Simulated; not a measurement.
# Starting-point dependence of the GW gap of SiO2 (P3_221)

How much of the starting functional survives in the G0W0 gap of SiO2 (P3_221)?

Main program and level: unnamed code; G0W0 on several functionals, plane waves, PAW.

In doubt: masses and optical values from hybrid runs of this build are listed as unsure (steps 3, 4), which bears on the screening that GW takes from such a start.

### 1. Set-up

The structure is trigonal, space group P3_221 (No. 154). Conventional cell: a = 4.916 Å, b = 4.916 Å, c = 5.408 Å, α = 90.00°, β = 90.00°, γ = 120.00°. Si has 4 O at 1.61 Å nearest. O has 2 Si at 1.61 Å nearest. Farther neighbours and most contacts between anions are not listed.

The cell and positions come from the Crystallography Open Database and are kept as given unless a step says otherwise.

### 2. G0W0 on PBE

G0W0 replaces the xc potential by the self-energy, built once from these orbitals. Only a window of levels is corrected, while the sums run over the empty bands that the input names. This step takes hard PAW files.

This step: G0W0 on PBE, plane waves, PAW.

File input.yaml:

```yaml
crystal:
  lattice:
    - [4.91636, 0.0, 0.0]
    - [-2.45818, 4.2576926541, 0.0]
    - [0.0, 0.0, 5.4084]
  atoms:
    - { symbol: Si, position: [0.46973, 0.0, 0.6666666667] }
    - { symbol: Si, position: [0.0, 0.46973, 0.3333333333] }
    - { symbol: Si, position: [0.53027, 0.53027, 0.0] }
    - { symbol: O, position: [0.41354, 0.26758, 0.78558] }
    - { symbol: O, position: [0.73242, 0.14596, 0.4522466667] }
    - { symbol: O, position: [0.85404, 0.58646, 0.1189133333] }
    - { symbol: O, position: [0.26758, 0.41354, 0.21442] }
    - { symbol: O, position: [0.14596, 0.73242, 0.5477533333] }
    - { symbol: O, position: [0.58646, 0.85404, 0.8810866667] }
kpoints:
  mp_grid: { grid: [6, 6, 4] }
hamiltonian:
  xc: pbe
  pseudopotentials: { kind: paw, source: dft }
scf:
  occupations: { method: fixed }
gw:
  n_empty_bands: 673
  ecut_chi: 190.0
  qp_bands: [v3, c3]
  qp_kpoints: band_edges
  screening: { model: contour_deformation }
```

Started as:

```console
dft run input.yaml --threads 4 --pin off --max-ram 138240MiB --backend cuda --events-out ev --progress --plain --runs-dir out --devices 1 --max-vram 26GiB
```

Numbers of over 12 decimals in the logs are rounded to 6 here.

What it wrote:

```text
GPUs: using 1 of 1 available (devices: 1).
Engine: dft, x86_64-unknown-linux-gnu
Pseudopotentials: kind: paw
Pseudopotential: Si, paw, valence charge 4, recommended cutoff 460 eV (normal), Si.paw
Pseudopotential: O, paw, valence charge 6, recommended cutoff 930 eV (normal), O.paw
Functional definition: PBE
  parameter kappa = 0.804
  parameter beta = 0.066725
  exchange = pbe_x(kappa = kappa, mu = beta*pi^2/3)
  correlation = pbe_c(beta = beta)
device memory: the entry about to start is reckoned to put 3.2 GiB on a device that reports 25.9 GiB free
GPU FFT provider: cuFFT
GPU libraries: cuBLAS 13.8.2, cuFFT 12.4.0, cuSOLVER 12.3.4
Crystal: 9 atoms, lattice volume = 113.211 Å³
Basis set: ecut = 930 eV, 7287 PW (Γ)
Bands: 33, of which v1, the nominal top of the filled ones, is band 24 counted from 1 (23 counted from 0)
Symmetry: 6 space group operations
Space group: P3221 (ITA 154), of the structure as read, at distance tolerance 4.8e-5 Å
k-points: 24 of 144 (time reversal used)
Non-local potential: Si, projectors of the file, l = 0: 2, l = 1: 3, l = 2: 1
Non-local potential: O, projectors of the file, l = 0: 2, l = 1: 2, l = 2: 1
PAW form: soft (Blöchl's): semilocal exchange-correlation on the pseudo side does not see the compensation charge
PAW one-centre angular grid: Si, 110 points (default); XC on 64 Gauss nodes
PAW one-centre angular grid: O, 110 points (default); XC on 64 Gauss nodes
Initial density: superposition of atomic densities (chi_scale 0.1, normalization cell, long waves kept (reshape's long-wave potential 0.01 eV rms))
Initial wavefunctions: pseudopotential atomic-orbital guess
GPU buffer pool allocated for 230400 grid points (all kernels)
GPU transforms: local potential and band sums: pruned to the plane-wave sphere, on 50×50×54
Functional: x = pbe(κ = 0.804, μ = 0.219515), c = pbe(β = 0.066725)
SCF iter   1: F=—  HF=-5327.200699 eV  |F-HF|=—  |Δ(HF+E_count)|=         —  Δρ=1.37e-1  dr2=1.86e1  ethr=3.10e-3  ⟨swp⟩=6.0  Hψ=3846  notcnv=0  defer=151
preconditioner: auto → Resta (q_TF=auto, 2.365 Å⁻¹)  ε∞=2.7  [insulator: Δε(μ)=7.419 eV  Ē_g=18.278 eV  n_scr=22 (ndim 8)  ℏωp=24.2 eV  f_vac=0.003  ε∞_Penn≈2.7]
SCF iter   2: F=—  HF=-5321.907251 eV  |F-HF|=—  |Δ(HF+E_count)|=    5.29e0  Δρ=4.57e-2  dr2=9.67e-1  ethr=3.10e-3  ⟨swp⟩=4.0  Hψ=2113  notcnv=0  defer=151
SCF iter   3: F=—  HF=-5321.856841 eV  |F-HF|=—  |Δ(HF+E_count)|=   5.04e-2  Δρ=2.26e-2  dr2=3.07e-1  ethr=2.02e-3  ⟨swp⟩=1.9  Hψ=1024  notcnv=0  defer=157
SCF iter   4: F=—  HF=-5321.874107 eV  |F-HF|=—  |Δ(HF+E_count)|=   1.73e-2  Δρ=1.62e-3  dr2=2.59e-3  ethr=6.40e-4  ⟨swp⟩=3.0  Hψ=1295  notcnv=0  defer=162
SCF iter   5: F=—  HF=-5321.878707 eV  |F-HF|=—  |Δ(HF+E_count)|=   4.60e-3  Δρ=4.13e-4  dr2=9.42e-5  ethr=5.40e-6  ⟨swp⟩=3.1  Hψ=1197  notcnv=0  defer=166
SCF iter   6: F=—  HF=-5321.878917 eV  |F-HF|=—  |Δ(HF+E_count)|=   2.10e-4  Δρ=6.68e-5  dr2=3.38e-6  ethr=1.96e-7  ⟨swp⟩=2.0  Hψ=1402  notcnv=0  defer=166
SCF iter   7: F=-5321.878929 eV  HF=-5321.878929 eV  |F-HF|=2.39e-7  |Δ(HF+E_count)|=   1.20e-5  Δρ=8.77e-6  dr2=7.23e-8  ethr=2.08e-10  ⟨swp⟩=15.8  Hψ=5467  notcnv=0
SCF 1 converged in 7 iterations: F = -5321.878929 eV  dr2 = 7.23e-8
  greatest PAW one-centre occupation: 0.514 electrons in one spin orbital (limit 2), on the O atom at site 8 (counted from 0), in its partial waves of l = 0
device memory: the entry about to start is reckoned to put 3.0 GiB (of the 3.5 GiB reckoned in all, the device holds 0.4 GiB already) on a device that reports 25.6 GiB free
NSCF: frozen V_eff on 24 k-points, pencils in batches of 32, up to order 132
the band table was solved once the SCF had ended and its energy, with any forces and stress, was formed, with the checks that follow a solve (3927 applications of the Hamiltonian). They found nothing against the state; the energy, forces and stress were not computed again (output.eigenvalues in the input reference)
device memory: the entry about to start is reckoned to put 15.2 GiB on a device that reports 25.6 GiB free
NSCF: frozen V_eff on 24 k-points
G₀W₀ screening: q 1/24
[... further progress lines ...]
SCF converged after 7 iterations
Free energy (F): -5321.878929 eV
Harris-Foulkes:  -5321.878929 eV  (|F-HF|=2.39e-7)
Internal energy: -5321.878929 eV  (E = F + TS)
E sigma→0 (E₀):  -5321.878929 eV
Fermi energy:    2.523742 eV
--- Per-component energies (eV) ---
  E_band       = -206.147747
  E_kinetic    = 1614.909798
  E_local      = -3579.368640  (includes V_loc(G=0)·N_el)
  E_nonlocal   = 579.839183
  E_hartree    = 1068.103909
  E_xc         = -719.671573
  E_vxc        = -832.942399  (∫ρ·V_xc dr)
  E_paw        = -2395.393965  (= ΣΔE_a)
  E_vpaw       = -124.789691  (= ΣTr[D̂ρ^β])
  E_aug_tail   = -0.000001  (compensation charges beyond the density's cutoff)
  E_ewald      = -1890.297640
  E_smearing   = -0.000000  (= −TS)
  E_closure    = 0.000000  (closes the sum)
  Σ components = -5321.878929   (vs F -5321.878929, Δ=0.00e0)
--- Band table (eV; the first three rows and the last of 24) ---
  k-point 0: bands = [... 20 lower, 1.5191, 1.8353, 2.2084, 2.2084, 8.5187, 11.8382, 11.8382, 12.2965, ... 5 higher]
  k-point 1: bands = [... 20 lower, 1.4475, 1.9877, 2.2987, 2.4271, 9.1174, 11.6773, 11.7720, 11.7952, ... 5 higher]
  k-point 2: bands = [... 20 lower, 1.3156, 2.3074, 2.3074, 2.4334, 10.4712, 10.4712, 11.5842, 12.2757, ... 5 higher]
  k-point 23: bands = [... 20 lower, 1.5889, 1.7601, 1.9403, 1.9403, 11.5281, 12.3189, 12.3189, 12.6256, ... 5 higher]
--- G₀W₀: contour deformation, 6 samples at zero and on the imaginary axis and 2 off it, 144 q-points, 673 empty bands' worth ---
  eigenvalues of the whole cell's RPA ε∞ on this k-mesh (on a slab, of 1 + 4πα/V) = 2.3318, 2.3318, 2.3623; static W/v taken at q = 0 is 0.426549
  bands read: the sum over 697 bands ends inside a degenerate multiplet in 1 slot, whose members it reads at an even weight; the widest, k=0: bands 697 to 698 (counted from 1) at 1/2 each
  gw.qp_kpoints: band_edges: 23 of 24 stored k-points solved, in 1 pass; an edge of the gap read off the rows below is read off those points alone
    valence top: of the k-points left out ik 23 came nearest to being solved in a further pass, in band 24 (counted from 1, as in the quasiparticle table): it holds the edge there only if its correction is more favourable than any solved in that band by at least 0.583 eV; those differ by 0.047 eV
    conduction bottom: of the k-points left out ik 23 came nearest to being solved in a further pass, in band 25 (counted from 1, as in the quasiparticle table): it holds the edge there only if its correction is more favourable than any solved in that band by at least 3.009 eV; those differ by 0.662 eV
    ik  band        ε_KS         Σx   Σc(E_QP)       V_xc       Z   E_QP_lin       E_QP  E_QP is
     0    22      1.8353   -26.3860     4.0176   -20.2969  0.8036    -0.2731    -0.2360  root
     0    23      2.2084   -26.2744     3.9293   -20.3094  0.8051     0.1382     0.1728  root
     0    24      2.2084   -26.2744     3.9293   -20.3094  0.8051     0.1382     0.1728  root
     0    25      8.5187    -7.8463    -3.4768   -12.4292  0.8660     9.6305     9.6248  root
     0    26     11.8382    -6.5322    -4.0008   -11.9051  0.8584    13.2213    13.2103  root
     0    27     11.8382    -6.5322    -4.0008   -11.9051  0.8584    13.2213    13.2103  root
     1    22      1.9877   -26.4942     4.0025   -20.4377  0.8039    -0.1021    -0.0661  root
     1    23      2.2987   -26.5662     3.9678   -20.5694  0.8044     0.2354     0.2697  root
     1    24      2.4271   -26.7411     3.9435   -20.7962  0.8051     0.3933     0.4260  root
     1    25      9.1174    -8.2787    -3.5009   -12.9468  0.8622    10.2912    10.2846  root
     1    26     11.6773    -6.6979    -4.0430   -12.1403  0.8592    13.0881    13.0767  root
     1    27     11.7720    -8.0056    -3.9495   -13.4051  0.8519    13.2348    13.2221  root
     2    22      2.3074   -26.7663     3.9761   -20.7752  0.8045     0.2590     0.2925  root
     2    23      2.3074   -26.7663     3.9761   -20.7752  0.8045     0.2590     0.2925  root
     2    24      2.4334   -26.7578     3.9583   -20.7890  0.8046     0.3898     0.4230  root
     2    25     10.4712    -8.7110    -3.6462   -13.6621  0.8552    11.7852    11.7760  root
     2    26     10.4712    -8.7110    -3.6462   -13.6621  0.8552    11.7852    11.7760  root
     2    27     11.5842    -4.4875    -3.9066    -9.5049  0.8691    12.7019    12.6950  root
     3    22      1.7389   -26.2396     4.0163   -20.1372  0.8037    -0.3850    -0.3471  root
     3    23      2.2626   -26.4813     3.9508   -20.5040  0.8048     0.2022     0.2363  root
     3    24      2.2979   -26.4672     3.9382   -20.5064  0.8050     0.2415     0.2754  root
     3    25      8.9429    -8.1600    -3.4944   -12.8044  0.8632    10.0994    10.0930  root
     3    26     11.8131    -6.8001    -4.0474   -12.2658  0.8578    13.2434    13.2315  root
     3    27     11.8761    -6.7115    -4.0713   -12.2038  0.8577    13.3090    13.2970  root
[...]
21    26     11.4477    -8.5211    -3.8924   -13.8468  0.8517    12.8932    12.8811  root
    21    27     11.9402    -8.6118    -3.8511   -13.9228  0.8495    13.4129    13.4000  root
    22    22      1.9753   -26.4254     3.9828   -20.3935  0.8041    -0.1093    -0.0737  root
    22    23      2.0141   -26.5434     3.9926   -20.5127  0.8037    -0.0590    -0.0238  root
    22    24      2.3254   -26.5764     3.9437   -20.6148  0.8050     0.2740     0.3076  root
    22    25     11.4499    -9.8743    -4.1887   -15.7617  0.8465    13.1663    13.1486  root
    22    26     11.7612    -7.2640    -3.7887   -12.3205  0.8565    13.0385    13.0291  root
    22    27     12.1276    -8.4783    -3.9055   -13.8536  0.8496    13.6107    13.5974  root
```

Run time: 7.1 min. Hardware: 1 × NVIDIA H100 80GB HBM3 (shared by 3 runs) with 4 threads of AMD EPYC 7R13 (Zen 3), shared host; peak memory 5.2 GiB.

This step gave:

```yaml
bands_summed: 697
rpa_eps_infinity_on_this_mesh_eigenvalues: 2.332, 2.332, 2.362
plane_waves_in_the_screening_matrix: 673
q_points_in_the_mesh: 144
g0w0_gap_on_the_mesh: 9.090 eV
k_of_the_valence_top: 0.3333, 0.3333, 0
k_of_the_conduction_bottom: 0, 0, 0
starting_gap_on_the_mesh: 5.995 eV
z_at_the_valence_top: 0.8052
z_at_the_conduction_bottom: 0.8660
least_direct_g0w0_gap_on_the_computed_points: 9.452 eV
```

The gap on the mesh goes from 5.99 eV to 9.09 eV, a correction of +3.10 eV. Between the two edge states, bare exchange in place of the xc potential would open the gap by 10.50 eV, and correlation takes back 7.41 eV.

### 3. G0W0 on HSE06

The same correction from a different start measures what one shot leaves open.

This step: G0W0 on HSE06, plane waves, PAW.

Changes to input.yaml since step 2:

```diff
@@ -18,3 +18,3 @@
 hamiltonian:
-  xc: pbe
+  xc: hse06
   pseudopotentials: { kind: paw, source: dft }
```

What it wrote:

```text
GPUs: using 1 of 1 available (devices: 1).
[...]
davidson cushion auto → on  (no smearing: the cushion is to keep the highest requested band from converging to the state above it; pin scf.eigensolver.cushion to override)
[...]
GPU FFT provider: cuFFT
GPU libraries: cuBLAS 13.8.2, cuFFT 12.4.0, cuSOLVER 12.3.4
Crystal: 9 atoms, lattice volume = 113.211 Å³
Basis set: ecut = 930 eV, 7287 PW (Γ)
Bands: 33, of which v1, the nominal top of the filled ones, is band 24 counted from 1 (23 counted from 0)
[... 1 set-up line as in the run before ...]
[...]
k-points: 24 of 144 (time reversal used)
[...]
GPU buffer pool allocated for 230400 grid points (all kernels)
[...]
SCF iter   1: F=—  HF=-5327.141407 eV  |F-HF|=—  |Δ(HF+E_count)|=         —  Δρ=1.37e-1  dr2=1.85e1  ethr=1.00e-1  ⟨swp⟩=5.2  Hψ=2867  notcnv=0
[...]
SCF iter   4: F=-5321.919339 eV  HF=-5321.920300 eV  |F-HF|=9.61e-4  |Δ(HF+E_count)|=   2.74e-2  Δρ=1.88e-3  dr2=2.25e-3  ethr=3.76e-6  ⟨swp⟩=5.2  Hψ=4754  notcnv=0
SCF 1 stopped early in 4 iterations: F = -5321.919339 eV  dr2 = 2.25e-3
[...]
GPU FFT provider: cuFFT
GPU libraries: cuBLAS 13.8.2, cuFFT 12.4.0, cuSOLVER 12.3.4
[...]
GPU buffer pool allocated for 230400 grid points (all kernels)
[...]
Frozen-core exchange: fock
[...]
Internal energy: -5322.953301 eV  (E = F + TS)
E sigma→0 (E₀):  -5322.953301 eV
Fermi energy:    1.183768 eV
[...]
--- Band table (eV; the first three rows and the last of 24) ---
  k-point 0: bands = [... 20 lower, 0.1167, 0.4518, 0.8557, 0.8557, 9.0116, 12.4471, 12.4471, 12.9562, ... 2 higher]
  k-point 1: bands = [... 20 lower, 0.0626, 0.6126, 0.9387, 1.0807, 9.6269, 12.3096, 12.3435, 12.4100, ... 2 higher]
  k-point 2: bands = [... 20 lower, -0.0706, 0.9493, 0.9493, 1.0800, 11.0371, 11.0371, 12.1077, 12.9705, ... 2 higher]
  k-point 23: bands = [... 20 lower, 0.2046, 0.3845, 0.5665, 0.5665, 12.3638, 12.9158, 12.9158, 13.3065, ... 2 higher]
  guard bands above this table: 3 of the run's 33 bands. The solve was not asked for them (output.publish_guard_bands: true or output.eigenvalues: true publishes all)
[...]
0    22      0.4518   -26.4430     3.4883   -21.7256  0.8316    -0.7863    -0.7773  root
     0    23      0.8557   -26.3594     3.4234   -21.7271  0.8328    -0.3616    -0.3532  root
     0    24      0.8557   -26.3594     3.4234   -21.7271  0.8328    -0.3616    -0.3532  root
     0    25      9.0116    -7.2093    -3.2259   -11.3031  0.8875     9.8820     9.8794  root
     0    26     12.4471    -6.0459    -3.6433   -10.7355  0.8815    13.4980    13.4935  root
     0    27     12.4471    -6.0459    -3.6433   -10.7355  0.8815    13.4980    13.4935  root
     1    22      0.6126   -26.5390     3.4777   -21.8449  0.8319    -0.6125    -0.6039  root
     1    23      0.9387   -26.5933     3.4519   -21.9414  0.8322    -0.2695    -0.2613  root
[...]
22    24      0.9744   -26.6134     3.4335   -21.9857  0.8327    -0.2279    -0.2198  root
    22    25     12.1889    -9.1092    -3.7896   -14.1651  0.8713    13.4622    13.4553  root
    22    26     12.3371    -6.3639    -3.4279   -10.7118  0.8816    13.2605    13.2570  root
    22    27     12.7697    -7.7769    -3.5324   -12.4139  0.8745    13.8797    13.8744  root
[key lines of the parts left out:]
Free energy (F): -5322.953301 eV
```

Wall time 5.8 min (1 × NVIDIA H100 80GB HBM3 (shared by 3 runs) with 4 threads); peak memory 6.3 GiB.

This step gave:

- bands summed: 697
- RPA ε∞ on this mesh (eigenvalues): 2.100, 2.100, 2.122
- plane waves in the screening matrix: 673
- q-points in the mesh: 144
- G0W0 gap on the mesh: 9.868 eV
- k of the valence top: 0.3333, 0.3333, 0
- k of the conduction bottom: 0, 0, 0
- starting gap on the mesh: 7.828 eV
- Z at the valence top: 0.8329
- Z at the conduction bottom: 0.8875
- least direct G0W0 gap on the computed points: 10.23 eV

Against the run with 6×6×4 mesh, 673 empty bands, screening to 190 eV, hard PAW files on PBE, the gap moves by +0.78 eV, while the start moved by +1.83 eV.

### 4. G0W0 on PBE0

This step: G0W0 on PBE0, plane waves, PAW.

Changes to input.yaml since step 3:

```diff
@@ -18,3 +18,3 @@
 hamiltonian:
-  xc: hse06
+  xc: pbe0
   pseudopotentials: { kind: paw, source: dft }
```

What it wrote:

```text
GPUs: using 1 of 1 available (devices: 1).
[...]
GPU FFT provider: cuFFT
GPU libraries: cuBLAS 13.8.2, cuFFT 12.4.0, cuSOLVER 12.3.4
Crystal: 9 atoms, lattice volume = 113.211 Å³
Basis set: ecut = 930 eV, 7287 PW (Γ)
Bands: 33, of which v1, the nominal top of the filled ones, is band 24 counted from 1 (23 counted from 0)
[... 1 set-up line as in the run before ...]
[...]
k-points: 24 of 144 (time reversal used)
[...]
1    22      0.2046   -26.5434     3.3485   -22.2600  0.8391    -0.7349    -0.7304  root
     1    23      0.5322   -26.5971     3.3242   -22.3545  0.8394    -0.3906    -0.3863  root
[...]
22    24      0.5679   -26.6180     3.3068   -22.3994  0.8398    -0.3481    -0.3439  root
    22    25     12.5698    -9.0857    -3.6837   -13.7543  0.8772    13.5585    13.5547  root
    22    26     12.7075    -6.3368    -3.3312   -10.3073  0.8873    13.3483    13.3468  root
    22    27     13.1510    -7.7606    -3.4315   -12.0123  0.8804    13.9738    13.9712  root
[key lines of the parts left out:]
Free energy (F): -5323.980230 eV
Fermi energy:    0.778541 eV
```

Run time: 6.7 min. Hardware: 1 × NVIDIA H100 80GB HBM3 (shared by 3 runs) with 4 threads; peak memory 6 GiB; 11 min of CPU time.

Numbers from this step:

```yaml
bands_summed: 697
rpa_eps_infinity_on_this_mesh_eigenvalues: 2.052, 2.052, 2.072
plane_waves_in_the_screening_matrix: 673
g0w0_gap_on_the_mesh: 10.07 eV
k_of_the_valence_top: 0.3333, 0.3333, 0
k_of_the_conduction_bottom: 0, 0, 0
starting_gap_on_the_mesh: 8.592 eV
least_direct_g0w0_gap_on_the_computed_points: 10.44 eV
```

Against the run with 6×6×4 mesh, 673 empty bands, screening to 190 eV, hard PAW files on HSE06, the gap moves by +0.21 eV, while the start moved by +0.76 eV.

### 5. Side by side

All on the 6×6×4 mesh with 673 empty bands and screening to 190 eV. Times are wall times on 1 × NVIDIA H100 80GB HBM3 (shared by 3 runs) with 4 threads of AMD EPYC 7R13 (Zen 3), shared host, good to a factor of about two.

```csv
start,starting gap (eV),shift (eV),G0W0 gap (eV),RPA ε∞ (harmonic mean),"Z (valence, conduction)",time
PBE,5.99,+3.10,9.09,2.34,"0.81, 0.87",7.1 min
HSE06,7.83,+2.04,9.87,2.11,"0.83, 0.89",5.8 min
PBE0,8.59,+1.48,10.07,2.06,"0.84, 0.89",6.7 min
```

How the two edges are built up, in eV (the quasiparticle level is the starting level plus Σx plus Σc less Vxc):

```
  run               edge  start      Σx     Σc     Vxc     Z     QP
  PBE        valence top   2.52  -26.83   3.93  -20.91  0.81   0.53
  PBE  conduction bottom   8.52   -7.85  -3.48  -12.43  0.87   9.62
HSE06        valence top   1.18  -26.85   3.43  -22.25  0.83   0.01
HSE06  conduction bottom   9.01   -7.21  -3.23  -11.30  0.89   9.88
 PBE0        valence top   0.78  -26.85   3.30  -22.66  0.84  -0.11
 PBE0  conduction bottom   9.37   -7.20  -3.14  -10.93  0.89   9.96
```

For a hybrid start, Vxc holds its share of exact exchange.

### 6. Results

```
G0W0@PBE     : 9.09 eV (start 5.99 eV)
G0W0@HSE06   : 9.87 eV (start 7.83 eV)
G0W0@PBE0    : 10.07 eV (start 8.59 eV)
known limits : not at the basis limit
```

**Reading.** The starting gaps span 2.60 eV and the G0W0 gaps 0.98 eV. Between PBE and PBE0, 0.98 eV of the 2.60 eV survives, 38 %. PBE0 screens less than PBE (ε∞ 2.06 against 2.34). Of the 0.98 eV by which its G0W0 gap is higher, the correlation part gives +0.97 eV, and exchange with the one-particle terms, which follow the orbitals, +0.02 eV. The smallest correction, +1.48 eV, is on PBE0, the start nearest to reproducing itself. Bands and cutoff are finite, so the gap is not at the basis limit. The miss can reach some tenths of an eV and take either sign; the mesh is an error of its own.

[Paths, hosts, dates, memory and timing lines, banners, echoed tables and standing remarks are left out of the program output.]

[Logs are printed without paths, hosts, clocks, repeated set-up lines and the standing remarks that a program may print on its own settings, such as how far it seeks lower states.]

[Runs of the session that timed out or met a known fault of the program may be left out.]

[Cells called generated may have been cut or substituted from an entry of the Crystallography Open Database or the Materials Project.]

[Hosts, paths, dates, database ids (printed as entryN), source tags and the programs' standing remarks are cut or masked in the printed files.]
